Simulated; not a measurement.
The system is GdCo2Sb2, space group I4/mmm.

It takes space group I4/mmm (No. 139, tetragonal). Conventional cell: a = 4.272 Å, b = 4.272 Å, c = 10.825 Å, α = 90.00°, β = 90.00°, γ = 90.00°. Nearest to Gd lie 8 Sb at 3.35 Å and 8 Co at 3.45 Å. Nearest to Co lie 4 Sb at 2.48 Å and 4 Co at 3.02 Å and 4 Gd at 3.45 Å. Nearest to Sb lie 4 Co at 2.48 Å and 1 Sb at 2.90 Å and 4 Gd at 3.35 Å. Relaxed from a cell built as: invented: CeCo2P2 (I4/mmm) with Sb for P, Gd for Ce. Farther neighbours are not listed.

```
Gd Co Sb
1.0
    -2.13605    2.13605    5.41227
     2.13605   -2.13605    5.41227
     2.13605    2.13605   -5.41227
Gd Co Sb
1 2 2
Cartesian
  0.0000 0.0000 0.0000
  0.0000 2.1361 2.7061
  2.1361 0.0000 2.7061
  0.0000 0.0000 6.8613
  0.0000 0.0000 3.9633
```

Computed with an electronic-structure code: PBE with U = 6 eV on Gd f; plane-wave spin-polarised DFT, collinear, default PAW files, self-consistent single point. Settings: cutoff 420 eV, 14×14×14 k-mesh, Fermi-Dirac occupations, smearing width 0.1 eV, search for lower states off, initial order ferro +++, supercell matrix ([1, 0, 0], [0, 1, 0], [0, 0, 1]), start orbitals atoms, starting moments 7 2 2 0 0 μB. The run is spin-polarised. Functional: PBE with U = 6 eV on Gd f. The program's own search for lower states was off in the run that this rests on. The 4f shell is half filled, so it carries no orbital moment to first order.

Predict the site moment.

By Hund's rule a half-filled 4f shell holds seven parallel spins, so Gd carries about 7 μB. The site moments add up to 8.62 μB, near the cell's 8.66 μB; the rest lies between the atoms. Symmetry leaves 3 kinds of site among the 5 atoms, and equivalent atoms carry values of equal size. Of the site moment by atom, the largest in size is 7.15 μB, on Gd1.

Site moment by atom:

```
atom  site moment (μB)
 Gd1              7.15
 Co2              0.75
 Co3              0.75
 Sb4             -0.01
 Sb5             -0.01
```

Run time: 2.5 min on 2 threads of Arm Neoverse V2, shared host (SCF, PBE+U, spin-polarised, GdCo2Sb2, 5 atoms, k-mesh 14×14×14, cutoff 420 eV).

[Logs and program files are shortened in this print: banners, set-up blocks, solver, clock and traceback lines can be left out without a mark of their own.]

[Logs are printed without paths, hosts, clocks, repeated set-up lines and the standing remarks that a program may print on its own settings, such as how far it seeks lower states.]

[Hosts, paths, dates, database ids (printed as entryN), source tags and the programs' standing remarks are cut or masked in the printed files.]

[Where a cell is said to come from a database of computed structures, the database is the Materials Project.]
